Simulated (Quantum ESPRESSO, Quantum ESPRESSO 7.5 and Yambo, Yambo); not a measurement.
## Excitons of GeS (Pnma): kernels and approximations

Aim: follow the lowest exciton of GeS (Pnma) as the mesh is refined.

Main program and level: Quantum ESPRESSO 7.5 and Yambo 5.3.0; PBE and many-body steps on it, plane waves.

### Step 1. The starting structure

The structure is orthorhombic, space group Pnma (No. 62). Conventional cell: a = 10.481 Å, b = 3.646 Å, c = 4.299 Å, α = 90.00°, β = 90.00°, γ = 90.00°. Ge has 3 S at 2.44 to 2.45 Å nearest. S has 3 Ge at 2.44 to 2.45 Å nearest. Farther neighbours and most contacts between anions are not listed.

The cell and positions come from the Crystallography Open Database and are kept as given unless a step says otherwise.

### Step 2. Empty states on the mesh, 1×4×4 mesh, 187 bands

This step: Quantum ESPRESSO 7.5; DFT, PBE, plane waves, norm-conserving pseudopotentials.

The sums over transitions need many empty states on a uniform mesh; this step solves for them.

pw.in reads:

```
&control
  calculation = 'nscf'
  prefix = 'x'
  outdir = 'o'
  pseudo_dir = 'pseudo'
/
&system
  ibrav = 0
  nat = 8
  ntyp = 2
  ecutwfc = 116.0
  nbnd = 187
  force_symmorphic = .true.
/
&electrons
  conv_thr = 1e-9
  electron_maxstep = 80
  diago_full_acc = .true.
  diago_thr_init = 5e-6
/
ATOMIC_SPECIES
  Ge 72.63 Ge.upf
  S 32.06 S.upf
CELL_PARAMETERS angstrom
  10.4810000000 0.0000000000 0.0000000000
  0.0000000000 3.6460000000 0.0000000000
  0.0000000000 0.0000000000 4.2990000000
ATOMIC_POSITIONS crystal
  Ge 0.1221000000 0.2500000000 0.1277000000
  Ge 0.3779000000 0.7500000000 0.6277000000
  Ge 0.6221000000 0.2500000000 0.3723000000
  Ge 0.8779000000 0.7500000000 0.8723000000
  S 0.8495000000 0.2500000000 0.5023000000
  S 0.6505000000 0.7500000000 0.0023000000
  S 0.3495000000 0.2500000000 0.9977000000
  S 0.1505000000 0.7500000000 0.4977000000
K_POINTS automatic
  1 4 4 0 0 0
```

On the command line:

```sh
$ OMP_NUM_THREADS=1 mpirun -n 8 pw.x -nk 4 -in pw.in > pw.out
```

The program printed:

```text
Program PWSCF v.7.5 starts

     This program is part of the open-source Quantum ESPRESSO suite
     for quantum simulation of materials; please cite
         "P. Giannozzi et al., J. Phys.:Condens. Matter 21 395502 (2009);
         "P. Giannozzi et al., J. Phys.:Condens. Matter 29 465901 (2017);
         "P. Giannozzi et al., J. Chem. Phys. 152 154105 (2020);
     in publications or presentations arising from this work. More details at

     Atomic positions and unit cell read from directory:
     o/x.save/

     Message from routine setup:
[...]
17.8822  17.8822  17.9920  17.9920  19.1149  19.1149  19.7050  19.7050
     [... 12 further rows ...]
    49.2140  49.2140  49.4648  49.4648  49.9862  49.9862  50.0563  50.0563
    50.1048  50.1048  51.3878

          k = 0.0000 0.7187 0.0000 ( 23374 PWs)   bands (ev):

     [... further k-points ...]

     highest occupied, lowest unoccupied level (ev):     8.5386    9.6690

     XML data file, pseudopotentials, collected wavefunctions

=------------------------------------------------------------------------------=
   JOB DONE.
=------------------------------------------------------------------------------=
```

Run time: 58 s. Hardware: 8 MPI ranks of AMD EPYC 7R43, shared host; peak memory 2.2 GiB; 7.7 min of CPU time.

This step gave:

```
gap                                                           : 1.130 eV
k of the valence top                                          : 0, 0, 0
k of the conduction bottom                                    : 0, 0, 0
least direct gap                                              : 1.130 eV
k points computed                                             : 10
lowest point of the top converged band, above the valence top : 41.35 eV
```

On this mesh the gap is 1.130 eV.

The density comes from a self-consistent run that is not shown.

### Step 3. Conversion and set-up

This step: Yambo 5.3.0; conversion and set-up on PBE, plane waves, norm-conserving pseudopotentials.

The states are converted to the many-body program's format and the q mesh is built.

On the command line:

```sh
$ (cd o/x.save; p2y > p2y.log; mv SAVE ../..); yambo > setup.log
```

The program printed:

```text
 Yambo, version 5.3.0

 [02] CORE Variables Setup
 =========================

  [02.01] Unit cells
  ==================

  Cell kind             :  Unknown
  Atoms in the cell     :  Ge  S
  number of Ge atoms    :   4
  number of S  atoms    :   4

  List of atomic masses
  Mass of Ge    :  72.63000
  Mass of S     :  32.06000

  List of atomic coordinates    : [cc]
  Ge1       :  2.418339  1.722485  1.037426  order 1
  Ge2       :  7.484770  5.167456  5.099392  order 2
  Ge3       :  12.32145   1.72249   3.02454  order 3
  Ge4       :  17.38788   5.16746   7.08651  order 4
[...]
IBZ Q-points                                      :  10
 BZ  Q-points                                      :  16

 K/Q-points units:
 rlu = crystal or reduced units; cc = cartesian coordinates; iku = interal k-units

 Q [ 1]         [rlu]:  0.000000  0.000000  0.000000
 Q [ 2]         [rlu]:  0.000000  0.000000  0.250000
 Q [ 3]         [rlu]:  0.000000  0.000000 -0.500000
[...]
Q [ 8]         [rlu]:  0.000000 -0.500000  0.250000
 Q [ 9]         [rlu]:  0.000000 -0.500000 -0.500000
 Q [10]         [rlu]:  0.000000  0.250000 -0.250000

  [03.01] X indexes
  =================

   [03.01.01] Sigma indexes
   ========================

 [06] Game Over & Game summary
```

### Step 4. Screening and self-energy, 1×4×4 mesh, 187 bands, screening to 95.2 eV

Now the one-shot GW correction: screening in the RPA, then the self-energy of the levels asked for.

This step: G0W0 on PBE, plane waves, norm-conserving pseudopotentials.

gw1.in reads:

```
HF_and_locXC
gw0
dyson
ppa
em1d
rim_cut
RandQpts= 1000000
RandGvec= 1 RL
EXXRLvcs= 116 Ry
VXCRLvcs= 464 Ry
Chimod= "HARTREE"
% BndsRnXp
 1 | 187 |
%
NGsBlkXp= 7 Ry
% LongDrXp
 1 | 1 | 1 |
%
% GbndRnge
 1 | 187 |
%
DysSolver= "n"
ExtendOut
PPAPntXp= 27.21138 eV
% QPkrange
 1 | 1 | 55 | 58 |
%
```

On the command line:

```sh
$ OMP_NUM_THREADS=2 mpirun -n 4 yambo -F gw1.in -J gw1 -C gw1 > gw1.log
```

The program printed:

```text
 Yambo, version 5.3.0

 [02] CORE Variables Setup
 =========================

  [... cell, symmetries and grids as in the set-up ...]

  [02.05] Energies & Occupations
  ==============================

  [X] === General ===
  [X] Electronic Temperature                        :  0.000000  0.000000 [eV K]
  [X] Bosonic    Temperature                        :  0.000000  0.000000 [eV K]
  [X] Finite Temperature mode                       : no
  [X] El. density                                   :  0.68176E+24 [cm-3]
[...]
Sx RL components                                 :  23379

   QP @ state[ 1 ] K range                          :  1  1
   QP @ state[ 1 ] b range                          :   55   58
   GF energies kind                                 : Perdew, Burke & Ernzerhof(X)+Perdew, Burke & Ernzerhof(C)
   GF WF`s kind                                     : Perdew, Burke & Ernzerhof(X)+Perdew, Burke & Ernzerhof(C)
   Xs energies kind                                 : Perdew, Burke & Ernzerhof(X)+Perdew, Burke & Ernzerhof(C)
   Xs WF`s kind                                     : Perdew, Burke & Ernzerhof(X)+Perdew, Burke & Ernzerhof(C)

 [11] Game Over & Game summary
```

This step gave:

```yaml
g0w0_gap_on_the_points_computed: 1.612 eV
starting_gap_on_the_mesh: 1.130 eV
k_of_the_valence_top: 0, 0, 0
k_of_the_conduction_bottom: 0, 0, 0
least_direct_g0w0_gap_on_the_computed_points: 1.612 eV
```

The gap on the mesh goes from 1.13 eV to 1.61 eV, a correction of +0.48 eV.

The gap opens by 0.481 eV; the next steps shift the empty bands rigidly by 0.481 eV.

### Step 5. Empty states on the mesh, 1×4×4 mesh, 94 bands

This step: Quantum ESPRESSO 7.5; DFT, PBE, plane waves, norm-conserving pseudopotentials.

Edit pw.in of step 2 so:

```diff
@@ -11,3 +11,3 @@
   ecutwfc = 116.0
-  nbnd = 187
+  nbnd = 94
   force_symmorphic = .true.
```

On the command line:

```sh
$ OMP_NUM_THREADS=1 mpirun -n 8 pw.x -nk 4 -in pw.in > pw.out
```

The program printed:

```text
[banner, memory and clock lines left out]
Program PWSCF v.7.5 starts

     Atomic positions and unit cell read from directory:
     o/x.save/

     Message from routine setup:
     using ibrav=0 with symmetry is DISCOURAGED, use correct ibrav instead

     bravais-lattice index     =            0
     lattice parameter (alat)  =      19.8062  a.u.
     unit-cell volume          =    1108.6218 (a.u.)^3
     number of atoms/cell      =            8
     number of atomic types    =            2
     number of electrons       =       112.00
[...]
k = 0.0000 0.0000-1.2190 ( 23404 PWs)   bands (ev):

  -154.9971-154.9971-154.9969-154.9969-102.1517-102.1517-102.1516-102.1516
  -102.1433-102.1433-102.1433-102.1432-102.0977-102.0976-102.0976-102.0976
[...]
17.8822  17.8822  17.9920  17.9920  19.1149  19.1149  19.7050  19.7050
    20.0702  20.0702  20.9388  20.9389  21.7876  21.7876  22.2368  22.2368
    23.3990  23.3991  23.9337  23.9337  24.5075  24.5075

          k = 0.0000 0.7187 0.0000 ( 23374 PWs)   bands (ev):

     [... further k-points ...]

     highest occupied, lowest unoccupied level (ev):     8.5386    9.6690

     XML data file, pseudopotentials, collected wavefunctions
```

Elapsed: 26 s, on 8 MPI ranks; peak memory 1.5 GiB; 3.4 min of CPU time.

This step gave:

| Property | Result |
| --- | --- |
| gap | 1.130 eV |
| k of the valence top | 0, 0, 0 |
| k of the conduction bottom | 0, 0, 0 |
| least direct gap | 1.130 eV |
| k points computed | 10 |
| lowest point of the top converged band, above the valence top | 15.09 eV |

On this mesh the gap is 1.130 eV.

### Step 6. Conversion and set-up

This step: Yambo 5.3.0; conversion and set-up on PBE, plane waves, norm-conserving pseudopotentials.

On the command line:

```sh
$ (cd o/x.save; p2y > p2y.log; mv SAVE ../..); yambo > setup.log
```

The program printed:

```text
 Yambo, version 5.3.0

 [02] CORE Variables Setup
 =========================

  [02.01] Unit cells
  ==================

  Cell kind             :  Unknown
  Atoms in the cell     :  Ge  S
  number of Ge atoms    :   4
  number of S  atoms    :   4

  List of atomic masses
  Mass of Ge    :  72.63000
  Mass of S     :  32.06000

  List of atomic coordinates    : [cc]
  Ge1       :  2.418339  1.722485  1.037426  order 1
  Ge2       :  7.484770  5.167456  5.099392  order 2
  Ge3       :  12.32145   1.72249   3.02454  order 3
  Ge4       :  17.38788   5.16746   7.08651  order 4
[...]
IBZ Q-points                                      :  10
 BZ  Q-points                                      :  16

 K/Q-points units:
 rlu = crystal or reduced units; cc = cartesian coordinates; iku = interal k-units

 Q [ 1]         [rlu]:  0.000000  0.000000  0.000000
 Q [ 2]         [rlu]:  0.000000  0.000000  0.250000
 Q [ 3]         [rlu]:  0.000000  0.000000 -0.500000
[...]
Q [ 8]         [rlu]:  0.000000 -0.500000  0.250000
 Q [ 9]         [rlu]:  0.000000 -0.500000 -0.500000
 Q [10]         [rlu]:  0.000000  0.250000 -0.250000

  [03.01] X indexes
  =================

   [03.01.01] Sigma indexes
   ========================

 [06] Game Over & Game summary
```

(Part 1 of 4 ends here.)

[Paths, hosts, dates, memory and timing lines, banners, echoed tables and standing remarks are left out of the program output.]

[Logs are printed without paths, hosts, clocks, repeated set-up lines and the standing remarks that a program may print on its own settings, such as how far it seeks lower states.]

[Runs of the session that timed out or met a known fault of the program may be left out.]

[Hosts, paths, dates, database ids (printed as entryN), source tags and the programs' standing remarks are cut or masked in the printed files.]
